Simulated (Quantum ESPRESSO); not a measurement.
Records of electronic-structure calculations.

### PbF2 (Fluorocronite): zone-centre phonons

The structure is cubic, space group Fm-3m (No. 225). Conventional cell: a = 5.994 Å, b = 5.994 Å, c = 5.994 Å, α = 90.00°, β = 90.00°, γ = 90.00°. Nearest to Pb lie 8 F at 2.60 Å. Nearest to F lie 4 Pb at 2.60 Å. Farther neighbours and most contacts between anions are not listed.

| Quantity | Value |
| --- | --- |
| method | DFT PBE, scalar-relativistic, plane waves, GBRV ultrasoft pseudopotentials |
| program | Quantum ESPRESSO 7.5 |
| settings of one run | cutoff 55 Ry, 8×8×8 k-mesh, fixed occupations, response threshold 1.00e-18, field response on, q point (0, 0, 0) |
| notes | The database entry behind the starting cell differs from later determinations by our own check (0.1 to 0.3 % short, probably kX units). These are harmonic frequencies at zero temperature: anharmonic shifts and linewidths and thermal expansion are left out. Spin-orbit coupling is left out, which can matter for the heavy elements here. |
| space group after relaxation | Fm-3m |
| volume per atom | 17.9 Å³ |
| gap on the k-mesh | 4.42 eV |
| highest optical zone-centre mode (no LO-TO term) | 237.1 cm⁻¹ |
| lowest optical zone-centre mode | 93.8 cm⁻¹ |
| highest mode moved by the LO-TO term | 309.1 cm⁻¹ |
| mean high-frequency dielectric constant | 3.28 |
| largest Born charge in size (third of the trace) | 3.16 e |
| mean static dielectric constant | 35.7 |
| imaginary optical modes at the zone centre (no q mesh in this session) | none |

At the PBE level the optical modes of PbF2 (Fluorocronite) at the zone centre (no LO-TO term) run from 94 to 237 cm⁻¹. Along the directions run, the highest mode that the macroscopic field moves lies at 309 cm⁻¹.

Wall times in the study that this comes from, which may hold more runs than are used here (PBE, PbF2, 3 atoms), on shared hosts:

| program | run | k-mesh | cutoff | hardware | runs | wall time |
| --- | --- | --- | --- | --- | --- | --- |
| Quantum ESPRESSO's pw.x | SCF | 6×6×6 | 55 Ry | 4 MPI ranks of Arm Neoverse V2 | 1 | 4.7 s |
| Quantum ESPRESSO's pw.x | cell relaxation | 6×6×6 | 66 Ry | 4 MPI ranks of Arm Neoverse V2 | 1 | 42 s |
| Quantum ESPRESSO's pw.x | SCF | 8×8×8 | 55 Ry | 4 MPI ranks of Arm Neoverse V2 | 7 | 10 to 55 s each |
| Quantum ESPRESSO's ph.x | phonons by linear response | 8×8×8 | 55 Ry | 4 MPI ranks of Arm Neoverse V2 | 5 | 3.3 to 3.6 min each |
| Quantum ESPRESSO's dynmat.x | zone-centre modes, IR and Raman | 8×8×8 | 55 Ry | 1 thread of Arm Neoverse V2 | 2 | 0.45 s each |

Each time is that of one step. Some steps read the files of earlier runs, which need not all be listed here.

[Hosts, paths, dates, database ids (printed as entryN), source tags and the programs' standing remarks are cut or masked in the printed files.]
